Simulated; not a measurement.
# Sb_O in TiO2 (Pbcn): charge-transition levels and formation energies

Aim: at which Fermi levels does Sb_O in TiO2 (Pbcn) change its charge? The model is a cell of 96 host atoms with 1 O taken out and 1 Sb put in.

Calculated with an electronic-structure code; place-levels on r2SCAN runs: charge-transition levels and formation energies with image-charge correction and potential alignment at the atomic sites; PAW set soft_1.

## (1) Starting point

The cell holds 96 atoms: 32 Ti, 63 O and 1 Sb. Its edges and angles: a = 9.092 Å, b = 11.028 Å, c = 9.789 Å, α = 90.0°, β = 90.0°, γ = 90.0°. It derives from TiO2 (space group Pbcn). Nearest the centre at fractional (0.386, 0.559, 0.540): Sb47 at 0.00 Å, Ti39 at 1.87 Å, Ti76 at 1.95 Å, Ti62 at 2.10 Å, O54 at 2.58 Å, O94 at 2.66 Å, O17 at 2.76 Å, O41 at 2.76 Å.

Screening for the image-charge correction: ε∞ = (8.12, 6.56, 7.66), ε0 = (96.87, 32.60, 88.33), computed on the host (DFPT, PBEsol, on the r2SCAN cell), and a cell off the functional's own equilibrium shifts the ionic part.

The cell's shortest repeat is 9.1 Å.

## (2) Charge states

A transition level is the Fermi level at which two charge states cost the same, so each charge needs its own total energy, at its own relaxed structure.

Each atom starts 0.05 Å or so off its site in a random direction. Forces are taken at one point at (¼, ¼, ¼). The cell holds 1 electron more than the neutral one, with a uniform background that keeps it neutral on the whole.

The sampling was tested on the host first: at the k-points planned (1x1x1 shifted 0.25 0.25 0.25) its energy lies 0.000 eV an atom from the dense-mesh value, under the bound of 0.02 eV set for this test; that bounds the host's error, not the defect's.

One state's input; the others differ in charge, spin, start and seed, and in occupations where the table says so.

Contents of qm1.relax/input.yaml:

```yaml
crystal:
  lattice:
    - [9.09219236, 0.0, 0.0]
    - [0.0, 11.02767219, 0.0]
    - [0.0, 0.0, 9.78926936]
  atoms:
    - { symbol: Ti, position: [0.25, 0.33790918, 0.375] }
    - { symbol: Ti, position: [0.0, 0.41209082, 0.125] }
[... 3 atom lines left out ...]
    - { symbol: O, position: [0.11443544, 0.44091944, 0.45958336] }
    - { symbol: O, position: [0.38556456, 0.44091944, 0.29041664] }
[... 9 atom lines left out ...]
    - { symbol: O, position: [0.36443544, 0.30908056, 0.54041664] }
[... 1 atom line left out ...]
    - { symbol: O, position: [0.38556456, 0.44091944, 0.79041664] }
[... 5 atom lines left out ...]
    - { symbol: Ti, position: [0.25, 0.83790918, 0.375] }
[... 7 atom lines left out ...]
    - { symbol: O, position: [0.36443544, 0.69091944, 0.29041664] }
[... 2 atom lines left out ...]
    - { symbol: O, position: [0.13556456, 0.69091944, 0.45958336] }
[... 2 atom lines left out ...]
    - { symbol: Ti, position: [0.25, 0.66209082, 0.625] }
[... 1 atom line left out ...]
    - { symbol: O, position: [0.36443544, 0.80908056, 0.54041664] }
[... 3 atom lines left out ...]
    - { symbol: O, position: [0.36443544, 0.69091944, 0.79041664] }
    - { symbol: O, position: [0.11443544, 0.55908056, 0.70958336] }
    - { symbol: Sb, position: [0.38556456, 0.55908056, 0.54041664] }
[... 6 atom lines left out ...]
    - { symbol: O, position: [0.61443544, 0.44091944, 0.45958336] }
[... 7 atom lines left out ...]
    - { symbol: Ti, position: [0.5, 0.41209082, 0.625] }
[... 13 atom lines left out ...]
    - { symbol: Ti, position: [0.5, 0.58790918, 0.375] }
[... 7 atom lines left out ...]
    - { symbol: O, position: [0.63556456, 0.69091944, 0.45958336] }
[... 2 atom lines left out ...]
    - { symbol: Ti, position: [0.75, 0.66209082, 0.625] }
    - { symbol: Ti, position: [0.5, 0.58790918, 0.875] }
[... 5 atom lines left out ...]
    - { symbol: O, position: [0.61443544, 0.55908056, 0.70958336] }
[... 1 atom line left out ...]
    - { symbol: O, position: [0.63556456, 0.69091944, 0.95958336] }
  host:
    repeats: [2, 2, 2]
    atoms:
      - { symbol: Ti, position: [0.5, 0.67581836, 0.75] }
      - { symbol: Ti, position: [0.0, 0.82418164, 0.25] }
      # ... 10 more atoms of the perfect host
total_charge: -1
basis:
  ecutwfc: 500
  xc_grid: 2
hamiltonian:
  xc: r2scan
  pseudopotentials: { kind: paw, paw: { folder: soft_1 } }
kpoints:
  mp_grid: { grid: [1, 1, 1], shift: [0.25, 0.25, 0.25] }
scf:
  occupations: { method: fixed }
  max_iter: 60
output:
  forces: true
  charged_corrections:
    epsilon: [8.12, 6.56, 7.66]
    static_epsilon: [96.87, 32.6, 88.33]
    defect_position: [0.385565, 0.559081, 0.540417]
relax:
  f_tol: 0.02
  max_steps: 80
  random_displacement: { amplitude: 0.05, seed: 6657 }
checkpoint:
  write: "../qm1.relax.run"
  compress: false
  write_wavefunctions: true
  write_every: 100000
```

The run is started by

```bash
> dft run input.yaml --threads 8 --pin off --max-ram 15073MiB --backend cpu --events-out ev --progress --plain --runs-dir out
```

The relaxed structure is kept and the sampling changed to a 2×2×2 shifted mesh.

The run of this state that the levels use, under r2SCAN:

Contents of qm1.point/input.yaml:

```yaml
crystal:
  checkpoint: "../qm1.relax.run"
  host: checkpoint
total_charge: -1
basis:
  ecutwfc: 500
  xc_grid: 2
hamiltonian:
  xc: r2scan
  pseudopotentials: { kind: paw, paw: { folder: soft_1 } }
kpoints:
  mp_grid: { grid: [2, 2, 2], shift: [0.5, 0.5, 0.5] }
scf:
  occupations: { method: fermi_dirac, width: 0.01 }
  max_iter: 60
output:
  forces: true
  eigenvalues: true
  charged_corrections:
    epsilon: [8.12, 6.56, 7.66]
    static_epsilon: [96.87, 32.6, 88.33]
    defect_position: [0.385565, 0.559081, 0.540417]
  eigenstates: { localisation: true }
  populations: true
  band_densities: [{ bands: [v1, v1] }, { bands: [c1, c1] }]
  write_density: true
  write_potential: true
  volumetric_format: npy
  elf: true
checkpoint:
  read: "../qm1.relax.run"
  write: "../qm1.point.run"
  compress: false
  write_wavefunctions: false
  write_every: 100000
```

Relaxations under r2SCAN at one point at (¼, ¼, ¼); times on 8 threads of Arm Neoverse V2, shared host:

```csv
charge,moment (μB),occupations,outcome,steps,largest displacement against the far atoms (Å),time
−1,0,fixed,converged,20,0.82,8.2 min
0,1,fixed,converged,24,0.70,22 min
−1,2,fixed,converged,20,0.65,23 min
```

Single points under r2SCAN at a 2×2×2 shifted mesh; times on 8 threads of Arm Neoverse V2, shared host:

```csv
charge,moment (μB),occupations,outcome,time
−1,0,fermi-dirac,converged,2.6 min
0,1,fermi-dirac,converged,5.8 min
−1,2,fermi-dirac,converged,6.5 min
```

Distances (Å) from Sb47 to the nearest atoms after relaxation with r2SCAN:

```csv
charge,moment (μB),1.,2.,3.,4.,5.,6.
−1,0,Ti 2.50,Ti 2.52,Ti 2.54,O 2.64,O 2.73,O 2.76
−1,2,O 2.08,Ti 2.49,Ti 2.53,Ti 2.62,O 2.64,O 2.76
0,1,O 2.09,Ti 2.49,Ti 2.52,O 2.63,Ti 2.64,O 2.74
```

## (3) Placing the levels, r2SCAN

A charged cell interacts with its images and the background, and its potential has another zero than the host's. place-levels removes the first by a point-charge model, screened by the static dielectric constant since the ions have relaxed around the charge, and the second by comparing potentials at atoms far from the defect.

The host is a run of the defect-free crystal in the same cutoffs, grids and k-points, so that basis and sampling errors cancel in part in the differences. Its band edges come from a run of the primitive cell that searches the zone for them. The host is run in a cell of 24 atoms on a matching mesh. Chemical potentials are energies per atom of O (O2 molecule) and Sb (A7 rhombohedral), run with the same functional and cutoff.

Contents of levels.point.yaml:

```yaml
host:
  run: host.point.run
  levels_from: { run: edges.point.run }
states: [qm1.point.run, q0_M1.point.run, qm1_M2.point.run]
geometry_from:
  qm1.point.run: qm1.relax.run
  q0_M1.point.run: q0_M1.relax.run
  qm1_M2.point.run: qm1_M2.relax.run
  host.point.run: host.relax.run
chemical_potentials:
  O:
    energy: -565.989614
    dataset: <sha256 of the dataset>
  Sb:
    energy: -6499.197686
    dataset: <sha256 of the dataset>
epsilon: [8.12, 6.56, 7.66]
static_epsilon: [96.87, 32.6, 88.33]
vertical:
  - { from: qm1.point.run, to: qm1.point_neutral.run }
  - { from: qm1_M2.point.run, to: qm1_M2.point_neutral.run }
```

The run is started by

```bash
> dft place-levels levels.point.yaml -- --threads 8 --pin off --max-ram 15073MiB
```

Numbers of over 12 decimals in the logs are rounded to 6 here.

The log of the run:

```text
[... repeated set-up lines and file paths are left out, and long positions are rounded to six places ...]
(0/-1) 3.051 eV above the valence edge, in the conduction band
formation energy of charge 0: +10.144 eV with the Fermi level at the valence edge
formation energy of charge -1: +13.195 eV with the Fermi level at the valence edge
vertical -1 to 0: no energy, since no alignment is typed
  the change from vertical[0].from (qm1.point.run) to vertical[0].to (qm1.point_neutral.run): by its spins about the atoms it stands at 0.356 0.437 0.487, with an rms radius of about 3.0 Å (1.9 1.4 1.7 Å across the planes of the cell's vectors); [...]
vertical -1 to 0: no energy, since no alignment is typed
  the change from vertical[1].from (qm1_M2.point.run) to vertical[1].to (qm1_M2.point_neutral.run): by its potential at epsilon [8.12, 6.56, 7.66] it stands at 0.363 0.214 0.372, with an rms radius of about 4.1 Å (2.2 2.8 2.0 Å across the planes of the cell's [...]
  edges by r2scan of host.levels_from (edges.point.run), its mesh sampled to repeats of 27.28 Å (the valence edge +0.137 eV and the conduction edge -0.074 eV from those of the host's own run), gap 3.046 eV; the host is sampled to repeats of 26.72 Å
  the defect's cells are sampled to repeats of 26.72 Å, like sampling
  charge 0: +0.000 eV for its dipole among its images, +0.225 omitted
  charge -1: -122593.2555 eV with its correction of -0.416 eV, at epsilon [96.87, 32.6, 88.33], aligned at sites: +0.4416 eV, mean over 63 atomic sites at or beyond 4.55 Å from the defect at [0.3856, 0.5591, 0.5404], with +0.000000 for the charge's moments [...]
  charge -1: states[0] (qm1.point.run) stands 0.204 eV higher, with a moment of 0.00 μB against 2.00
  of states[1] (q0_M1.point.run): the far atoms show a dipole or second moment of the defect's charge, for which the correction takes or leaves out 0.225 eV: further moments aren't read, and the relaxed atoms' own pattern can pass for one, so compare a larger [...]
  of states[2] (qm1_M2.point.run): it parts from the run at its places by a charge that spreads by about 2.8 Å along one vector (1.9 Å or more is wide), by its potential at epsilon [8.12, 6.56, 7.66], taken for that of held ions (one typed too small widens [...]
  of states[0] (qm1.point.run): it parts from the run at its places by a charge that spreads by about 1.9 Å along one vector (1.6 Å or more is wide), by the spins about the atoms, where the cell does not tell a trapped carrier from a band state. [...]
  of vertical[0].from (qm1.point.run): it parts from the run at its places by a charge that spreads by about 1.9 Å along one vector (1.6 Å or more is wide), by the spins about the atoms, where the cell does not tell a trapped carrier from a band state. [...]
  of vertical[0].to (qm1.point_neutral.run): stability_check_not_made
  of vertical[1].from (qm1_M2.point.run): its moments differ from the host's by 2.3 Bohr magnetons in all (their sizes sum to 2.3), and by over 0.25 at 1 of the sites, 1 far from the defect: check that it is in the host's magnetic order and in its lowest [...]
  of vertical[1].to (qm1_M2.point_neutral.run): its moments differ from the host's by 1.1 Bohr magnetons in all (their sizes sum to 1.1), and by over 0.25 at 1 of the sites, 1 far from the defect: check that it is in the host's magnetic order and in its [...]
```

Wall time 0.36 s (8 threads of Arm Neoverse V2, shared host).

Levels between the charges placed, in eV above the valence top:

```csv
,gap (eV),(0/−1)
r2SCAN,3.05,3.05
```

Corrections by state:

```csv
charge,moment (μB),image terms and alignment (eV),band filling (eV),ε used,"over the lowest of its charge, as the program ranks them, band filling apart (eV)"
0,1.0,0.000,-,-,0.000
−1,2.0,-0.416,-,"principal values (32.60, 88.33, 96.87)",0.000
−1,0.0,-0.367,-,"principal values (32.60, 88.33, 96.87)",0.204
```

The charged structures listed were also run neutral, and place-levels reads from each pair, by the potential or the spins, how wide the charge is by which they differ; that can be the carrier of either run.

```csv
charge,rms radius (Å),spread where it is widest against the cell (Å),wide from (Å),reading
−1,4.1,2.81,1.91,wide
```

The neutral runs of these pairs need not share the spin of the lowest neutral state, and very wide values only mean spread over the cell.

From the program's caveats on the states, each cut to its opening words:

- charge 0 (1 μB): the far atoms show a dipole or second moment of the defect's charge, for which the correction takes or leaves out 0.225 eV: further moments aren't read, and [...]
- charge 0 (1 μB): its displacements don't fall off away from the defect: farther atoms stand 0.051 Å off the host's places
- charge 0 (1 μB), −1 (2 μB): flagged: stability check not made
- charge −1 (2 μB): it parts from the run at its places by a charge that spreads by about 2.8 Å along one vector (1.9 Å or more is wide), by its potential at epsilon [8.12, 6.56, [...]
- charge −1 (2 μB): its moments differ from the host's by 2.3 Bohr magnetons in all (their sizes sum to 2.3), and by over 0.25 at 1 of the sites, 1 far from the defect: check that [...]
- charge −1 (2 μB): its displacements don't fall off away from the defect: farther atoms stand 0.053 Å off the host's places
- charge −1: it parts from the run at its places by a charge that spreads by about 1.9 Å along one vector (1.6 Å or more is wide), by the spins about the atoms, where the [...]

The host's formation energy from the elements is -3.318 eV per atom; it sets how far the chemical potentials can move.

Formation energies (eV), O-rich (Δμ(O) = 0.00 eV, Δμ(Ti) = -9.95 eV, Δμ(Sb) = 0.00 eV):

```csv
charge,Fermi level at the valence top,at the conduction bottom
0,10.14,10.14
−1,13.19,10.15
```

Formation energies (eV), Ti-rich (Δμ(Ti) = 0.00 eV, Δμ(O) = -4.98 eV, Δμ(Sb) = 0.00 eV):

```csv
charge,Fermi level at the valence top,at the conduction bottom
0,5.17,5.17
−1,8.22,5.17
```

## (4) The same at the relaxations' own k-points

The relaxations' own energies give the levels at their sampling, for comparison.

Contents of levels.relax_mesh.yaml:

```yaml
host:
  run: host.relax.run
  levels_from: { run: edges.relax.run }
states: [qm1.relax.run, q0_M1.relax.run, qm1_M2.relax.run]
chemical_potentials:
  O:
    energy: -565.989614
    dataset: <sha256 of the dataset>
  Sb:
    energy: -6499.197686
    dataset: <sha256 of the dataset>
```

The run is started by

```bash
> dft place-levels levels.relax_mesh.yaml -- --threads 8 --pin off --max-ram 15073MiB
```

The log of the run:

```text
(0/-1) 3.032 eV above the valence edge, 0.014 eV under the conduction edge
formation energy of charge 0: +10.154 eV with the Fermi level at the valence edge
formation energy of charge -1: +13.186 eV with the Fermi level at the valence edge
  edges by r2scan of host.levels_from (edges.relax.run), its mesh sampled to repeats of 27.28 Å (the valence edge +0.137 eV and the conduction edge -0.074 eV from those of the host's own run), gap 3.046 eV; the host is sampled to repeats of 13.36 Å
[... the lines on each state left out ...]
```

The job ended after 0.12 s (8 threads).

Levels between neighbouring charges, in eV above the valence top:

```csv
,gap (eV),(0/−1)
"one point at (¼, ¼, ¼)",3.05,3.03
a 2×2×2 shifted mesh,3.05,3.05
```

Going from one point at (¼, ¼, ¼) to a 2×2×2 shifted mesh moves the levels that carry no band-filling term by up to 0.02 eV and formation energies against the elements by up to 0.01 eV.

## (5) Results

| Property | Result |
| --- | --- |
| gap of the host | 3.05 eV (r2SCAN) |
| level (0/minus 1) | 3.05 eV above the valence top, at the conduction bottom |
| lowest of the charges placed, just above the valence top (0.02 eV) | 0 |
| lowest of the charges placed, just below the conduction bottom (0.02 eV) | 0 |
| lowest formation energy at mid-gap of the charges run, O-rich | 10.14 eV |
| lowest formation energy at mid-gap of the charges run, Ti-rich | 5.17 eV |

Of the charges placed (−1 and 0), 0 is the lowest from 0.02 eV above the valence top to 0.02 eV below the conduction bottom, a gap of 3.05 eV. (0/−1) lies 0.00 eV from a band edge, less than the doubt on such levels. Charges above 0 were not placed, so these runs say nothing of levels that involve them. States placed: 0 at 1 μB; −1 at 2 μB and 0 μB. Other spin states or structures, where not listed, weren't placed. Sb is taken at its element; compounds, which aren't counted here, bound the chemical potentials and would shift these formation energies. Going from one point at (¼, ¼, ¼) to a 2×2×2 shifted mesh moves the levels that carry no band-filling term by up to 0.02 eV and formation energies against the elements by up to 0.01 eV. Limits: r2SCAN makes the gap too small and tends to spread out bound carriers; where a gas molecule sets a chemical potential or the host's formation energy, its binding is uncorrected; spin–orbit coupling, which can matter with heavy atoms, is left out; force components of up to 0.11 eV/Å remain in a run at the final settings.

[Logs are printed without paths, hosts, clocks, repeated set-up lines and the standing remarks that a program may print on its own settings, such as how far it seeks lower states.]

[Hosts, paths, dates, database ids (printed as entryN), source tags and the programs' standing remarks are cut or masked in the printed files.]

[Where a table of states has a column of steps, it counts the stored structures, which are thinned; the runs took as many ionic steps or more.]

[A defect's name tells the site on which it was built; relaxed atoms can leave that site.]

[For some hosts the program warned that the k-mesh of the response run may be too coarse for force constants and the static dielectric constant; such warnings are not shown here.]
